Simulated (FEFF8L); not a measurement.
# Mean-square fluctuation of the Zn–Se bond length in zincblende ZnSe at 300 K and the damping of its Zn K-edge EXAFS

## Problem

In zincblende ZnSe each Zn atom has four Se neighbours at one distance. Above the Zn K edge, the photoelectron scattered back by these neighbours makes the absorption oscillate with its wavenumber $k$. Thermal fluctuation of the distance damps the oscillation. Anyone who plans such a measurement, on a crystal, a film or an alloy, needs the size of this damping to choose the range of $k$ worth recording and to separate thermal loss of amplitude from missing neighbours.

The starting structure was taken from the Crystallography Open Database. The Debye temperature is an assumed value.

| quantity | symbol | value | unit | origin |
| --- | --- | --- | --- | --- |
| distance to the first shell (4 Se atoms) | $R$ | 2.454 | Å | from the cell |
| distance to the next shell among the single-scattering paths kept | $R_2$ | 4.008 | Å | from the cell |
| mass of Zn | $M_a$ | 65.41 | u | tabulated atomic mass (pymatgen's element data) |
| mass of Se | $M_b$ | 78.96 | u | tabulated atomic mass (pymatgen's element data) |
| temperature | $T$ | 300 | K | setting of the run |
| Debye temperature, an assumed value | $\theta_D$ | 220 | K | setting of the run |
| radius that the program uses for the Debye wavenumber (mean Norman radius of the atoms, which needn't equal the radius of the cell's volume an atom) | $r_s$ | 1.596 | Å | from the cell given to the run |
| upper end of the k range | $k_{\max}$ | 16 | 1/Å | setting of the run |

Constants: $u$ = 1.6605×10⁻²⁷ kg; $\hbar$ = 1.0546×10⁻³⁴ J s; $k_B$ = 1.3806×10⁻²³ J/K.

(a) Express the mean-square fluctuation $\sigma^2$ of the first Zn–Se distance in the correlated Debye model, for temperatures of the order of the Debye temperature.

(b) Evaluate $\sigma^2$, and find how much of the sum of the separate atomic displacements is removed by correlated motion.

(c) At which $k$ has the damping reached $1/e$, and what is left at $k_{\max}$?

(d) Can the first shell be told apart from the next one, at $R_2$?

## From the EXAFS signal to the relative displacement

For single scattering from a shell of $N$ atoms,

$$\chi(k)\propto\frac{N f(k)}{kR^2}\,e^{-2R/\lambda}\,e^{-2k^2\sigma^2}\sin\left(2kR+\varphi(k)\right),$$

where $f$ is the backscattering amplitude, $\lambda$ the mean free path and $\varphi$ the scattering phase. The factor $e^{-2k^2\sigma^2}$ is the average of the phase factor $e^{2ik\,\delta R}$ over a Gaussian distribution of distances, so harmonic motion is assumed. To first order in the displacements only motion along the bond counts:

$$\sigma^2=\left\langle\left[(\mathbf u_b-\mathbf u_a)\cdot\hat{\mathbf R}\right]^2\right\rangle=\langle u_a^2\rangle+\langle u_b^2\rangle-2\langle u_au_b\rangle .$$

Diffraction sees the first two terms. EXAFS sees the whole expression, which is smaller when neighbours move together.

The Debye model replaces all vibrations, optical ones included, by isotropic sound waves of one speed. With $w=\omega/\omega_D$ it gives

$$\langle u_iu_j\rangle=\frac{3\hbar^2}{2k_B\theta_D\sqrt{M_iM_j}}\int_0^1 w\coth\left(\frac{w\theta_D}{2T}\right)\frac{\sin wx}{wx}\,dw,$$

$$x=k_DR_{ij},\qquad k_D=\frac{(9\pi/2)^{1/3}}{r_s}.$$

For $T$ of the order of $\theta_D$ we may use $\coth y\approx 1/y+y/3$. The integrals for one atom ($x=0$) and for the pair become

$$I_0=\frac{2T}{\theta_D}+\frac{\theta_D}{18T},\qquad I_1=\frac{2T}{\theta_D}\frac{\mathrm{Si}(x)}{x}+\frac{\theta_D}{6T}\,\frac{\sin x-x\cos x}{x^3}.$$

The first term of each is classical, the second the leading quantum correction.

## The two atoms taken separately

The prefactor, with masses counted in atomic mass units and $1\ \mathrm{m^2}=10^{20}\ \text{Å}^2$, is

$$A=\frac{3\,(1.0546\times10^{-34})^2}{2\,(1.3806\times10^{-23})(220)(1.6605\times10^{-27})}\times10^{20}=0.3308\ \text{Å}^2\,\mathrm{u}.$$

The self integral is

$$I_0=\frac{2\times300}{220}+\frac{220}{18\times300}=2.727+0.04074=2.768 .$$

The quantum correction is small, as the expansion requires. Hence

$$\langle u_a^2\rangle+\langle u_b^2\rangle=0.3308\times2.768\left(\frac1{65.41}+\frac1{78.96}\right)=0.0256\ \text{Å}^2 .$$

## The part removed by correlated motion

The argument of the cross integral, in radians, is

$$x=\frac{(9\pi/2)^{1/3}}{1.596}\times2.454=3.718 .$$

The sine integral $\mathrm{Si}(x)=\int_0^x(\sin t/t)\,dt$ can be taken from tables or found by Simpson's rule, with the integrand set to 1 at $t=0$. Four equal intervals suffice here and give $\mathrm{Si}(3.718)=1.806$. Then, with $\sin x-x\cos x=2.572$,

$$I_1=2.727\times\frac{1.806}{3.718}+\frac{220}{6\times300}\times\frac{2.572}{3.718^3}=1.331,$$

$$2\langle u_au_b\rangle=\frac{2\times0.3308\times1.331}{\sqrt{65.41\times78.96}}=0.0123\ \text{Å}^2,$$

$$\sigma^2=0.0256-0.0123=0.0133\ \text{Å}^2 .$$

Correlated motion removes about 48 % of the uncorrelated sum. Since the two masses are nearly equal and the motion nearly classical, this share is close to $\mathrm{Si}(x)/x$. It depends on $k_DR$ alone, and the stiffness of the bond does not enter it.

## Reach in $k$ and separation of the shells

The damping falls to $1/e$ at

$$k_{1/e}=\frac1{\sqrt{2\sigma^2}}=\frac1{\sqrt{2\times0.0133}}=6.13\ \text{Å}^{-1},$$

and at the end of the range it is

$$e^{-2k_{\max}^2\sigma^2}=e^{-2\times16^2\times0.0133}=0.0011 .$$

Because the damping is $e^{-(k/k_{1/e})^2}$, about 2 % is left at twice $k_{1/e}$. In this model the shell is therefore practically gone beyond roughly $12\ \text{Å}^{-1}$.

Two shells are resolved if their distances differ by more than $\pi/2\Delta k$. For a range that began at zero,

$$\delta R=\frac{\pi}{2\times16}=0.098\ \text{Å}.$$

The usable range is shorter, since it starts above zero and the damping weakens its upper part. Even if only some $6\ \text{Å}^{-1}$ counted, $\delta R$ would be about 0.3 Å, far less than the separation $4.008-2.454=1.554$ Å. The shells are well resolved.

| step | symbol | value | unit |
| --- | --- | --- | --- |
| prefactor 3ħ²/(2k_Bθ u) | $A$ | 0.3308 | Å² u |
| self integral | $I_0$ | 2.768 | – |
| sum of the two uncorrelated terms | $\langle u_a^2\rangle + \langle u_b^2\rangle$ | 0.0256 | Å² |
| Debye wavenumber times distance | $x$ | 3.718 | – |
| sine integral at x | $\mathrm{Si}(x)$ | 1.806 | – |
| cross integral, with its first quantum correction | $I_1$ | 1.331 | – |
| correlation term | $2\langle u_au_b\rangle$ | 0.0123 | Å² |
| mean-square relative displacement | $\sigma^2$ | 0.0133 | Å² |
| wavenumber at which the damping reaches 1/e | $k_{1/e}$ | 6.13 | 1/Å |
| damping at the end of the range | $e^{-2k_{\max}^2\sigma^2}$ | 0.0011 | – |
| resolution if the range began at zero | $\delta R$ | 0.098 | Å |

## What the comparison tests

The reference is a calculation with FEFF8L, which integrates the correlated Debye model numerically and computes the spectrum from muffin-tin potentials and a multiple-scattering path expansion.

| quantity | this estimate | held against | unit | estimate less reference |
| --- | --- | --- | --- | --- |
| σ², against the program's numerical integration of the correlated Debye model | 0.0133 | 0.0134 (a) | Å² | −1.0×10⁻⁴ (−0.7 %) |
| uncorrelated sum, against the same | 0.0256 | 0.0134 (a) | Å² | +0.0122 (+91 %) |
| distance, against the position of the peak in the Fourier transform of the computed k²χ(k), uncorrected for phase | 2.454 | 2.15 (a) | Å | +0.304 |

(a) Full calculation: FEFF8L 8.5L, real-space Green's function EXAFS, muffin-tin potentials, multiple-scattering path expansion.

The peak of the Fourier transform lies 0.30 Å short of the bond length that was put in. This is no error in the distance: the scattering phase falls with $k$, roughly linearly, and a slope of about $-0.6$ Å in $\varphi(k)$ shifts the peak by half that amount. A distance read from an uncorrected transform needs this shift restored.

The two values of $\sigma^2$ agree to better than 1 %, whereas the uncorrelated sum is too large by 91 %. The agreement confirms the high-temperature expansion. It says nothing about the true $\sigma^2$ of ZnSe, because both sides use the same model and the same assumed $\theta_D$.

One shared input is open to question on geometric grounds. The radius $r_s$ is the program's mean Norman radius. In zincblende the volume per atom is $8R^3/(3\sqrt3)$, and a sphere of that volume has a radius of about $0.72R$, a tenth larger. Since $d\ln(\mathrm{Si}(x)/x)/d\ln x=\sin x/\mathrm{Si}(x)-1\approx-1.3$, that choice would raise the correlation term by about 13 % and lower $\sigma^2$ by about 12 %.

The Debye temperature matters more. Nearly classically $\sigma^2\propto T/\theta_D^2$, so a value higher by a fifth would lower $\sigma^2$ by about 30 %.

The model itself also errs in a known direction. In a tetrahedral covalent lattice the soft acoustic modes mostly bend bonds; they move the atoms far but stretch the bonds little. A single Debye temperature low enough to describe those modes makes the bond too soft as well, and $\sigma^2$ comes out too large. An Einstein model fitted to the stretching motion suits this shell better. It is therefore likely, though only argued here, that the real signal survives to higher $k$ than found above: if $\sigma^2$ were, for illustration, half as large, the reach would grow by a factor of about 1.4.

Run time: 14 s on 1 thread of Arm Neoverse N1, shared host (FEFF8L, EXAFS paths, ZnSe, core hole full).
